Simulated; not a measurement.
# SiC (P6_3mc): Sn_Si, q = +1, part 2 of 2

Aim: the structure, spin and electronic states of Sn_Si in SiC (P6_3mc) with charge +1. The model is a cell of 108 host atoms with 1 Si taken out and 1 Sn put in.

Plane-wave PAW DFT, r2SCAN; relaxation and single points of a defect supercell at fixed charge in a uniform background.

So far: The structure; Geometry, r2SCAN.

### 2. Geometry, r2SCAN (continued)

Level of this step: plane-wave PAW DFT, r2SCAN; relaxation of all atoms of a defect supercell at fixed charge in a uniform background; PAW set soft_1.

The steps of the relaxation:

```csv
step,energy less that of the first step (eV),largest force component (eV/Å)
1,0.0000,5.8715
2,-4.8636,1.2417
3,-5.9404,0.1861
4,-5.9484,0.0347
5,-5.9488,0.0103
```

The atoms that moved most (Å, from the sites as typed, ahead of the random displacement, the mean shift of all atoms taken out):

```csv
atom,dx,dy,dz,length
C104,-0.015,0.012,-0.204,0.205
C71,-0.159,0.091,0.068,0.196
C107,0.142,0.102,0.068,0.187
C59,-0.018,-0.172,0.068,0.186
Si62,-0.030,0.020,-0.048,0.060
Si98,0.006,0.022,-0.049,0.054
Si50,-0.013,-0.012,-0.050,0.053
Si51,0.002,-0.034,0.037,0.051
```

The largest force component ends at 0.0103 eV/Å, within the tolerance of 0.02 eV/Å. The energy fell by 5.95 eV, counted from the randomly displaced start.

Neighbours of Sn101 at the end:

```csv
atom,distance (Å)
C59,2.075
C107,2.078
C71,2.081
C104,2.092
Si89,3.102
Si29,3.102
Si53,3.110
Si5,3.111
Si65,3.115
Si77,3.116
Si50,3.126
Si63,3.128
Si98,3.129
Si62,3.136
Si51,3.140
Si99,3.140
```

### 3. Single point on the relaxed structure

The relaxed structure is kept and the sampling changed to a 2×2×2 shifted mesh. This run also reports how far each state near the gap is spread, and the spin density at the nuclei.

The sampling is now a 2×2×2 shifted mesh.

Contents of qp1_M1.point/input.yaml:

```yaml
crystal:
  checkpoint: "../qp1_M1.relax.run"
  host: checkpoint
total_charge: 1
basis:
  ecutwfc: 500
  xc_grid: 2
hamiltonian:
  xc: r2scan
  pseudopotentials: { kind: paw, paw: { folder: soft_1 } }
kpoints:
  mp_grid: { grid: [2, 2, 2], shift: [0.5, 0.5, 0.5] }
magnetization:
  spin_polarized: true
  initial_magnetization: 1
  spin_locking: { lock_magnetization: hard }
scf:
  occupations: { method: fermi_dirac, width: 0.01 }
  max_iter: 80
output:
  forces: true
  eigenvalues: true
  charged_corrections:
    epsilon: [7.09, 7.09, 7.35]
    static_epsilon: [10.43, 10.43, 10.95]
    defect_position: [0.666667, 0.666667, 0.499722]
  eigenstates: { localisation: true }
  populations: true
  efg: {}
checkpoint:
  read: "../qp1_M1.relax.run"
  write: "../qp1_M1.point.run"
  compress: false
  write_wavefunctions: false
  write_every: 100000
```

Command:

```bash
$ dft run input.yaml --threads 4 --pin off --max-ram 15073MiB --backend cpu --events-out ev --progress --plain --runs-dir out
```

Numbers of over 12 decimals in the logs are rounded to 6 here.

The program printed:

```text
[...]
crystal.checkpoint: the structure is that of <dir>, a `relax` run, at its step 5: its result, under r2scan at a charge of 1 e; 108 atoms read, 0 with a starting moment; crystal.structure_sha256 for this input is
Sn: output.efg is read without spin–orbit coupling, which moves field gradients at and beside such atoms by some per cent and up to a factor of two; PAW files take it under magnetization.noncollinear and magnetization.spin_orbit
[...]
Crystal: 108 atoms, lattice volume = 1116.095 Å³
Basis set: ecut = 500 eV, 28399 PW (Γ), exchange–correlation on 144×144×240 points (8 copies of the dense FFT grid, shifted against one another)
Bands: 329, of which v1, the nominal top of the filled ones, is band 221 counted from 1 (220 counted from 0)
Symmetry: 1 space group operations
[...]
k-points: 4 of 8 (time reversal used)
[...]
Stability of the state it starts from, as read at its close in the collinear treatment: not read, because the mixer in use, unlike msr1, does not test its closes by its own steps (another_mixer); its run was given moments
Starting moments: Σ|m| = 1 μB on 108 of 108 sites; this step starts from the density that it was given
[...]
SCF iter   1: F=—  HF=-53537.883524 eV  |F-HF|=—  |Δ(HF+E_count)|=         —  Δρ=1.61e-3 (↑1.52e-3 ↓1.61e-3)  dr2=8.01e-2  dr2_τ=1.20e-3  dr2_m=5.00e-3  M=1.000 μB ∫|m|=1.142 μB  β_m=1.20  ethr=1.87e-5  ⟨swp⟩=9.6  Hψ=19357  notcnv=0
[...]
spin=Collinear: Kerker preconditioning applied to the charge; magnetization (m = ρ↑ − ρ↓) channel mixes plain (no charge-response kernel on spin).
SCF iter   2: F=—  HF=-53537.893235 eV  |F-HF|=—  |Δ(HF+E_count)|=   9.71e-3  Δρ=1.06e-3 (↑1.05e-3 ↓1.06e-3)  dr2=4.52e-2  dr2_τ=9.78e-5  dr2_m=1.17e-4  M=1.000 μB ∫|m|=1.141 μB  β_m=1.20  ethr=1.82e-5  ⟨swp⟩=3.5  Hψ=5224  notcnv=0  κ⁻¹=1.0e0(r=1)
[...]
SCF iter  12: F=-53537.894099 eV  HF=-53537.894099 eV  |F-HF|=1.03e-9  |Δ(HF+E_count)|=   1.00e-8  Δρ=3.80e-7 (↑3.54e-7 ↓3.80e-7)  dr2=4.13e-9  dr2_τ=2.70e-11  dr2_m=9.06e-11  M=1.000 μB ∫|m|=1.140 μB  ethr=4.65e-12  ⟨swp⟩=3.1  Hψ=6256  notcnv=0
SCF 1 converged in 12 iterations: F = -53537.894099 eV  dr2 = 4.13e-9
[...]
this state was not tested for a lower state beside it, because the mixer in use, unlike msr1, does not test its closes by its own steps (another_mixer; see scf.mixing.algorithm and scf.lower_state_search)
SCF converged after 12 iterations
Magnetization: 1.0000 μB (221.0000 up, 220.0000 down)
Absolute magnetization: 1.1430 μB (∫|ρ↑−ρ↓|, with the PAW one-centre terms)
[...]
Per-site moments (μB) at R_I (Å): [(0.000268323, 0.775870), (0.000382717, 0.775994), (0.000149843, 0.776819), [... 105 left out ...]
Free energy (F): -53537.894099 eV
[...]
Internal energy: -53537.888682 eV  (E = F + TS)
E sigma→0 (E₀):  -53537.891390 eV
Entropy (-TS):   -0.005417 eV (-0.050 meV/atom)
Fermi energy:    9.433151 (↑ 10.858484, ↓ 9.374715) eV
[...]
--- Forces (eV/Å), atoms counted from 1 ---
  atom   1  Si    -0.00830819     0.00177758    -0.01312635
  atom   2  Si     0.01445799    -0.00288866    -0.01863043
  [... 2 atoms left out ...]
  atom   5  Si    -0.09859661     0.11002584    -0.05370600
  [... 23 atoms left out ...]
  atom  29  Si    -0.02380091     0.07601662     0.02187543
  [... 23 atoms left out ...]
  atom  53  Si    -0.14355416     0.05774686    -0.07164941
  [... 5 atoms left out ...]
  atom  59  C      0.26907247    -0.04967621     0.11670388
  [... 5 atoms left out ...]
  atom  65  Si    -0.01898943     0.11573724     0.02096143
  [... 5 atoms left out ...]
  atom  71  C      0.08485600    -0.06004929     0.02443379
  [... 17 atoms left out ...]
  atom  89  Si    -0.04528565     0.03868981    -0.00518830
  [... 11 atoms left out ...]
  atom 101  Sn    -0.14024277     0.12019166    -0.06557881
  [... 2 atoms left out ...]
  atom 104  C      0.07701628    -0.04865835     0.02144073
  [... 2 atoms left out ...]
  atom 107  C      0.13860641    -0.23738729     0.08464853
  [... 1 atom left out ...]
  max |Σ_I F_I| component: 7.28e-2 eV/Å
--- PAW observables at the nuclei: V_zz in 10²¹ V/m², potentials from the cell's mean, atoms counted from 1 ---
  [... 8 lines on atoms farther from the defect left out ...]
  atom   5  Si V_zz =    +0.682996   η = 0.8957   by run symmetry: allowed
            electrostatic potential = -1361.767151 V   contact ρ = 12850.705928 e/Å³   contact ρ_s (e/Å³): all electrons -0.058548, valence -0.055564
  [... 46 lines on atoms farther from the defect left out ...]
  atom  29  Si V_zz =    +0.657536   η = 0.9304   by run symmetry: allowed
[...]
atom  53  Si V_zz =    +0.697346   η = 0.8429   by run symmetry: allowed
[...]
atom  59  C  V_zz =    +0.882498   η = 0.2101   by run symmetry: allowed
[...]
atom  65  Si V_zz =    +0.629062   η = 0.8825   by run symmetry: allowed
[...]
atom  71  C  V_zz =    +0.696059   η = 0.0588   by run symmetry: allowed
[...]
atom  89  Si V_zz =    +0.723458   η = 0.8095   by run symmetry: allowed
[...]
atom 101  Sn V_zz =    -0.386046   η = 0.7818   by run symmetry: allowed
[...]
atom 104  C  V_zz =    +0.999695   η = 0.2087   by run symmetry: allowed
[...]
atom 107  C  V_zz =    +0.897260   η = 0.2021   by run symmetry: allowed
[...]
F Makov-Payne    = n/a  (the rows are of the electrons' constant alone; dft place-levels tells what screens the charge)
[...]
--- Band table (eV; the first three rows and the last of 8) ---
[...]
[... further k-points left out ...]
--- Löwdin populations: 108 sites ---
  site symbol       q [e]    m [muB]
     0     Si      2.9255    -0.0027
     1     Si      2.9284    -0.0024
  [... 2 atoms left out ...]
     4     Si      2.9357    -0.0038
  [... 23 atoms left out ...]
    28     Si      2.9390    -0.0036
  [... 23 atoms left out ...]
    52     Si      2.9358    -0.0038
  [... 5 atoms left out ...]
    58      C      5.0037     0.0405
  [... 5 atoms left out ...]
    64     Si      2.9379    -0.0029
  [... 5 atoms left out ...]
    70      C      5.0047     0.0304
  [... 17 atoms left out ...]
    88     Si      2.9386    -0.0036
  [... 11 atoms left out ...]
   100     Sn     12.7557     0.0046
  [... 2 atoms left out ...]
   103      C      5.0029     0.0320
  [... 2 atoms left out ...]
   106      C      5.0029     0.0413
  [... 1 atom left out ...]
  spilling = 0.009833 (of n_electrons = 441.000000)
```

Wall time 9.3 min (4 threads of Arm Neoverse V1, shared host); peak memory 9.2 GiB; 35 min of CPU time.

In the SCF lines HF is the Harris–Foulkes energy and dr2 the Hartree energy of the density residual, in eV; the loop may stop once dr2 is under the threshold and the program's other checks hold. Hψ counts applications of the Hamiltonian.

Under r2SCAN at a 2×2×2 shifted mesh the largest force component on this structure is 0.27 eV/Å, so it isn't at rest in these settings.

States next to the filling edge at the first k-point, on the run's own zero (eigenstates.tsv). The participation number counts the atoms that a state is spread over, of 108; bands count from 0.

```csv
spin,band,energy (eV),occupation,participation,largest share on,share
down,215,8.861,1.00,68.1,C8,0.03
down,216,8.980,1.00,65.2,C71,0.04
down,217,9.094,1.00,73.5,C43,0.03
down,218,9.125,1.00,70.7,C104,0.03
down,219,9.220,1.00,62.6,C71,0.05
down,220,9.362,0.78,74.8,C71,0.03
down,221,12.411,0.00,100.9,Si64,0.02
down,222,12.444,0.00,100.1,Si88,0.02
down,223,12.703,0.00,97.6,Si3,0.02
down,224,12.716,0.00,95.4,Si15,0.02
down,225,13.012,0.00,105.5,Si4,0.01
up,215,8.832,1.00,68.5,C8,0.03
up,216,8.955,1.00,66.3,C71,0.03
up,217,9.062,1.00,73.3,C43,0.03
up,218,9.092,1.00,70.7,C104,0.04
up,219,9.194,1.00,66.8,C71,0.04
up,220,9.329,1.00,75.7,C71,0.03
up,221,12.402,0.00,100.9,Si64,0.02
up,222,12.435,0.00,100.2,Si88,0.02
up,223,12.694,0.00,97.6,Si3,0.02
up,224,12.707,0.00,95.7,Si15,0.02
up,225,13.004,0.00,105.5,Si4,0.01
```

Valence electrons by atom (Löwdin), nearest atoms first, with the excess over far atoms of the same element, which can also hold differences between inequivalent host sites (the log counts sites from 0):

```csv
atom,distance from the centre (Å),electrons,excess
Sn101,0.00,12.756,-
C59,2.07,5.004,0.036
C107,2.08,5.003,0.035
C71,2.08,5.005,0.037
C104,2.09,5.003,0.035
Si89,3.10,2.939,0.005
Si29,3.10,2.939,0.006
Si53,3.11,2.936,0.002
```

The atoms' spheres hold 0.71 of the 1 μB, none over 0.03 μB.

Isotropic hyperfine couplings from the contact spin densities (Fermi contact term with core polarisation, no dipolar part), the largest:

```csv
atom,isotope,distance from the centre (Å),contact spin density (e/Å³),A (MHz)
Sn101,119Sn,0.00,-0.389,96.5
Si5,29Si,3.11,-0.0585,7.7
Si53,29Si,3.11,-0.0582,7.7
Si29,29Si,3.10,-0.0520,6.9
Si99,29Si,3.14,-0.0519,6.8
Si41,29Si,5.33,-0.0518,6.8
Si3,29Si,5.34,-0.0515,6.8
Si89,29Si,3.10,-0.0514,6.8
Si51,29Si,3.14,-0.0513,6.8
Si27,29Si,5.34,-0.0487,6.4
```

From the caveats of place-levels on the r2SCAN run of this state at a 2×2×2 shifted mesh, each cut to its opening words:

- charge +1 (1 μB): it parts from the run at its places by a charge that spreads by about 3.1 Å along one vector (1.4 Å or more is wide), by its potential at epsilon [7.09, 7.09, [...]
- charge +1 (1 μB): a band-filling correction moves a carrier to the host's band edge, which changes its energy by -0.232 eV
- charge +1 (1 μB): its alignment with the host at atomic sites is doubtful: the mean over the far sites moves by +0.0833 eV from their farther parts to their nearer, more than [...]
- charge +1 (1 μB): its moments are held at its close (magnetization.spin_locking), by a field of 0.058 eV a Bohr magneton, and its energy and levels are of the state that this [...]
- charge +1 (1 μB): flagged: stability check not made

### 4. Results

| Quantity | Value |
| --- | --- |
| charge | +1 |
| total moment | 1.00 μB, locked in the input |
| energy gained in the first finished relaxation of this state as set up | 5.95 eV, from the randomly displaced start |
| largest displacement from the ideal sites | 0.21 Å |
| neighbours of Sn101 | C 2.07, C 2.08, C 2.08, C 2.09, Si 3.10, Si 3.10, Si 3.11, Si 3.11, Si 3.11, Si 3.12, Si 3.13, Si 3.13, Si 3.13, Si 3.14 Å |
| move of Sn101 off its site | 0.01 Å |
| states at the filling edge | filled in part |

At charge +1 the cell relaxes by 5.95 eV from its start (a figure that depends in part on that start) in its first finished relaxation; after the last one (r2SCAN) atoms stand up to 0.21 Å from the ideal sites. place-levels (r2SCAN) holds charge +1 at 1 μB, and puts (+1/0) at 0.00 eV (with band filling) above the valence top, with a gap of 2.37 eV. The energy fell by 5.949 eV from the randomly displaced start; against the sites as typed, C104 ends farthest off, by 0.21 Å, once the mean shift is taken out. Against a neutral run at the same places, place-levels reads the difference in charge as wide (3.07 Å where it is widest against the cell, wide from 1.39 Å); the carrier so read can be that of either run. Under r2SCAN at a 2×2×2 shifted mesh, some levels at the filling edge are filled in part, under a smearing of 0.01 eV. Under r2SCAN at a 2×2×2 shifted mesh, the place-levels run that reads this state adds a band-filling term of -0.23 eV, which it does where it finds carriers beyond a band edge of the host. Under r2SCAN the spin or a carrier reads as spread out; as far as it is, those hyperfine couplings shrink as the cell grows and aren't those of a centre alone. Keep in mind: r2SCAN makes the gap too small and tends to spread out bound carriers; spin–orbit coupling, which can matter with heavy atoms, is left out; force components of up to 0.27 eV/Å remain in a run at the final settings.

[Logs are printed without paths, hosts, clocks, repeated set-up lines and the standing remarks that a program may print on its own settings, such as how far it seeks lower states.]

[Hosts, paths, dates, database ids (printed as entryN), source tags and the programs' standing remarks are cut or masked in the printed files.]

[A defect's name tells the site on which it was built; relaxed atoms can leave that site.]

[For some hosts the program warned that the k-mesh of the response run may be too coarse for force constants and the static dielectric constant; such warnings are not shown here.]
